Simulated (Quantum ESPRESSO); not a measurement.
# LaFeO3 with and without spin polarisation, part 2 of 2

Aim: the moments that LaFeO3 holds when they start parallel.

Quantum ESPRESSO 7.5; LDA; plane waves with GBRV 1.5 LDA potentials, no spin-orbit coupling.

So far, absolute magnetization (μB): step 2 (run 1, typed as ferro +) 3.12.

The database entry behind the starting cell is an old determination (1943), so it need not match the best structure at ambient conditions.

### Step 3. Run 2 (no spin polarisation)

Input file pw.py:

```python
from ase import Atoms
from ase.calculators.espresso import Espresso, EspressoProfile

atoms = Atoms(['La', 'Fe', 'O', 'O', 'O'],
    cell=[[3.89, 0.0, 0.0],
         [0.0, 3.89, 0.0],
         [0.0, 0.0, 3.89]],
    scaled_positions=[[0.0, 0.0, 0.0],
         [0.5, 0.5, 0.5],
         [0.5, 0.5, 0.0],
         [0.0, 0.5, 0.5],
         [0.5, 0.0, 0.5]],
    pbc=True)
input_data = {
    'control': {'calculation': 'scf', 'prefix': 'pwscf', 'outdir': './tmp', 'disk_io': 'nowf', 'tprnfor': True, 'tstress': True},
    'system': {'ecutwfc': 40.0, 'ecutrho': 280.0, 'nbnd': 32, 'occupations': 'smearing', 'smearing': 'fd', 'degauss': 0.00999582},
    'electrons': {'conv_thr': 1e-08, 'electron_maxstep': 150, 'mixing_beta': 0.3},
}
atoms.calc = Espresso(
    profile=EspressoProfile(command='mpirun -n 2 pw.x -nk 2', pseudo_dir='pseudo'),
    pseudopotentials={'O': 'o_lda_v1.2.uspp.F.UPF', 'Fe': 'fe_lda_v1.5.uspp.F.UPF', 'La': 'la_lda_v1.uspp.F.UPF'},
    input_data=input_data,
    kpts=(6, 6, 6),
    koffset=(0, 0, 0))
atoms.get_potential_energy()
energy = atoms.calc.results['free_energy']
print(f'free energy: {energy:.6f} eV')
```

Input file espresso.pwi:

```
&CONTROL
   calculation      = 'scf'
   tstress          = .true.
   tprnfor          = .true.
   outdir           = './tmp'
   prefix           = 'pwscf'
   disk_io          = 'nowf'
   pseudo_dir       = 'pseudo'
/
&SYSTEM
   nbnd             = 32
   ecutwfc          = 40.0
   ecutrho          = 280.0
   occupations      = 'smearing'
   degauss          = 0.00999582
   smearing         = 'fd'
   ntyp             = 3
   nat              = 5
   ibrav            = 0
/
&ELECTRONS
   electron_maxstep = 150
   conv_thr         = 1e-08
   mixing_beta      = 0.3
/
&IONS
/
&CELL
/
&FCP
/
&RISM
/
ATOMIC_SPECIES
La 138.90547 la_lda_v1.uspp.F.UPF
Fe 55.845 fe_lda_v1.5.uspp.F.UPF
O 15.999 o_lda_v1.2.uspp.F.UPF

K_POINTS automatic
6 6 6  0 0 0

CELL_PARAMETERS angstrom
3.89000000000000 0.00000000000000 0.00000000000000
0.00000000000000 3.89000000000000 0.00000000000000
0.00000000000000 0.00000000000000 3.89000000000000

ATOMIC_POSITIONS angstrom
La 0.0000000000 0.0000000000 0.0000000000  
Fe 1.9450000000 1.9450000000 1.9450000000  
O 1.9450000000 1.9450000000 0.0000000000  
O 0.0000000000 1.9450000000 1.9450000000  
O 1.9450000000 0.0000000000 1.9450000000
```

Run with:

```console
> OMP_NUM_THREADS=1 python3 pw.py > pw.log
```

The program printed:

```text
[banner, memory and clock lines left out]
free energy: -6120.043318 eV

--- espresso.pwo ---
Program PWSCF v.7.5 starts

Warning: card &CELL ignored
Warning: card &FCP ignored
Warning: card &RISM ignored

     Message from routine setup:
     using ibrav=0 with symmetry is DISCOURAGED, use correct ibrav instead

     bravais-lattice index     =            0
     lattice parameter (alat)  =       7.3510  a.u.
     unit-cell volume          =     397.2331 (a.u.)^3
     number of atoms/cell      =            5
     number of atomic types    =            3
     number of electrons       =        45.00
     number of Kohn-Sham states=           32
     kinetic-energy cutoff     =      40.0000  Ry
     charge density cutoff     =     280.0000  Ry
     scf convergence threshold =      1.0E-08
     mixing beta               =       0.3000
     number of iterations used =            8  plain     mixing
     Exchange-correlation= SLA  PZ   NOGX NOGC
                           (   1   1   0   0   0   0   0)

     celldm(1)=   7.351035  celldm(2)=   0.000000  celldm(3)=   0.000000
     celldm(4)=   0.000000  celldm(5)=   0.000000  celldm(6)=   0.000000

     crystal axes: (cart. coord. in units of alat)
               a(1) = (   1.000000   0.000000   0.000000 )
               a(2) = (   0.000000   1.000000   0.000000 )
               a(3) = (   0.000000   0.000000   1.000000 )

     reciprocal axes: (cart. coord. in units 2 pi/alat)
               b(1) = (  1.000000  0.000000  0.000000 )
               b(2) = (  0.000000  1.000000  0.000000 )
               b(3) = (  0.000000  0.000000  1.000000 )

     PseudoPot. # 1 for La read from file:
     la_lda_v1.uspp.F.UPF
     Pseudo is Ultrasoft + core correction, Zval = 11.0

     PseudoPot. # 2 for Fe read from file:
     fe_lda_v1.5.uspp.F.UPF
     Pseudo is Ultrasoft + core correction, Zval = 16.0

     PseudoPot. # 3 for O  read from file:
     o_lda_v1.2.uspp.F.UPF
     Pseudo is Ultrasoft + core correction, Zval =  6.0

     atomic species   valence    mass     pseudopotential
     La               11.00   138.90547     La( 1.00)
     Fe               16.00    55.84500     Fe( 1.00)
     O                 6.00    15.99900     O ( 1.00)

     48 Sym. Ops., with inversion, found

   Cartesian axes

     site n.     atom                  positions (alat units)
         1        La     tau(   1) = (   0.0000000   0.0000000   0.0000000  )
         2        Fe     tau(   2) = (   0.5000000   0.5000000   0.5000000  )
         3        O      tau(   3) = (   0.5000000   0.5000000   0.0000000  )
         4        O      tau(   4) = (   0.0000000   0.5000000   0.5000000  )
         5        O      tau(   5) = (   0.5000000   0.0000000   0.5000000  )

     number of k points=    20  Fermi-Dirac smearing, width (Ry)=  0.0100
                       cart. coord. in units 2pi/alat
        k(    1) = (   0.0000000   0.0000000   0.0000000), wk =   0.0092593
        k(    2) = (   0.0000000   0.0000000   0.1666667), wk =   0.0555556
        k(    3) = (   0.0000000   0.0000000   0.3333333), wk =   0.0555556
        k(    4) = (   0.0000000   0.0000000  -0.5000000), wk =   0.0277778
        k(    5) = (   0.0000000   0.1666667   0.1666667), wk =   0.1111111
        [... 15 further k-points ...]

     Dense  grid:    31439 G-vectors     FFT dimensions: (  40,  40,  40)

     Smooth grid:    13613 G-vectors     FFT dimensions: (  30,  30,  30)

     Check: negative core charge=   -0.000021

     Initial potential from superposition of free atoms

     starting charge      43.9713, renormalised to      45.0000

     negative rho (up, down):  8.527E-02 0.000E+00
     Starting wfcs are   45 randomized atomic wfcs

     Self-consistent Calculation

     iteration #  1     ecut=    40.00 Ry     beta= 0.30
     Davidson diagonalization with overlap
     ethr =  1.00E-02,  avg # of iterations =  2.0

     negative rho (up, down):  8.283E-02 0.000E+00

     total energy              =    -449.72767632 Ry
     estimated scf accuracy    <       0.57724381 Ry

     iteration #  2     ecut=    40.00 Ry     beta= 0.30
     Davidson diagonalization with overlap
     ethr =  1.28E-03,  avg # of iterations =  2.0

     negative rho (up, down):  7.983E-02 0.000E+00

     total energy              =    -449.78111439 Ry
     estimated scf accuracy    <       0.19947008 Ry

     [... further iterations left out ...]

     iteration # 12     ecut=    40.00 Ry     beta= 0.30
     Davidson diagonalization with overlap
     ethr =  8.82E-10,  avg # of iterations =  3.4

     negative rho (up, down):  6.349E-02 0.000E+00

     total energy              =    -449.81492662 Ry
     estimated scf accuracy    <       0.00000003 Ry

     iteration # 13     ecut=    40.00 Ry     beta= 0.30
     Davidson diagonalization with overlap
     ethr =  7.07E-11,  avg # of iterations =  4.2

     negative rho (up, down):  6.349E-02 0.000E+00

     End of self-consistent calculation

     [... lines left out ...]
     the Fermi energy is    13.3139 ev

!    total energy              =    -449.81492663 Ry
     estimated scf accuracy    <          6.6E-10 Ry
     smearing contrib. (-TS)   =      -0.02535777 Ry
     internal energy E=F+TS    =    -449.78956887 Ry

     The total energy is F=E-TS. E is the sum of the following terms:
     one-electron contribution =    -195.01810641 Ry
     hartree contribution      =     126.00288776 Ry
     xc contribution           =     -99.16352539 Ry
     ewald contribution        =    -281.61082482 Ry

     convergence has been achieved in  13 iterations

     negative rho (up, down):  6.349E-02 0.000E+00

     Forces acting on atoms (cartesian axes, Ry/au):

     atom    1 type  1   force =     0.00000000    0.00000000    0.00000000
     atom    2 type  2   force =     0.00000000    0.00000000    0.00000000
     atom    3 type  3   force =     0.00000000    0.00000000    0.00000000
     atom    4 type  3   force =     0.00000000    0.00000000    0.00000000
     atom    5 type  3   force =     0.00000000    0.00000000    0.00000000

     Total force =     0.000000     Total SCF correction =     0.000000

     Computing stress (Cartesian axis) and pressure

     negative rho (up, down):  6.349E-02 0.000E+00
          total   stress  (Ry/bohr**3)                   (kbar)     P=     -217.82
  -0.00148071   0.00000000   0.00000000         -217.82        0.00        0.00
   0.00000000  -0.00148071   0.00000000            0.00     -217.82        0.00
   0.00000000   0.00000000  -0.00148071            0.00        0.00     -217.82
```

The job ended after 21 s (2 MPI ranks of Arm Neoverse V1, shared host; peak memory 0.58 GiB).

Read from the output:

| Property | Result |
| --- | --- |
| smearing term TS | 0.3450 eV |
| pressure | -21.78 GPa |
| final state | non-magnetic (no spin polarisation) |

### Step 4. Ranking

An order is kept where moments of 0.15 μB or more survive with the typed signs; meshes match where a doubled cell samples the same k points as the first cell.

Orders:

```tsv
start	final state	typed order kept	energy over the lowest (meV a seeded atom)	largest site moment (μB)	net moment (μB a cell of the first run)	mesh matched	CPU time (s)
ferro +	ferromagnetic	yes	0	2.537	3.083	yes	70.61
no spin polarisation	non-magnetic	-	529.2	0	0	yes	41.55
```

### Step 5. Outcome

```json
{"state found": "ferromagnetic (from ferro +)", "largest site moment": "2.54 μB", "state without moments": "529 meV a seeded atom higher"}
```

What this shows: No opposed start was run, so this says nothing of the order that the crystal takes. Energies are free energies at an electronic temperature of 1580 K, which lowers moments and differences where the moments are itinerant. No Hubbard term acts here. In such compounds local and semilocal functionals without one often delocalise the d electrons, and can shrink or lose moments and miss the size, sign and order of the couplings. The smearing term is large for its width, so states at the Fermi level are partly filled: at this level the cell is a metal or has a gap of a few widths at most.

[Logs and program files are shortened in this print: banners, set-up blocks, solver, clock and traceback lines can be left out without a mark of their own.]

[Logs are printed without paths, hosts, clocks, repeated set-up lines and the standing remarks that a program may print on its own settings, such as how far it seeks lower states.]

[Hosts, paths, dates, database ids (printed as entryN), source tags and the programs' standing remarks are cut or masked in the printed files.]

[Where a cell is said to come from a database of computed structures, the database is the Materials Project.]
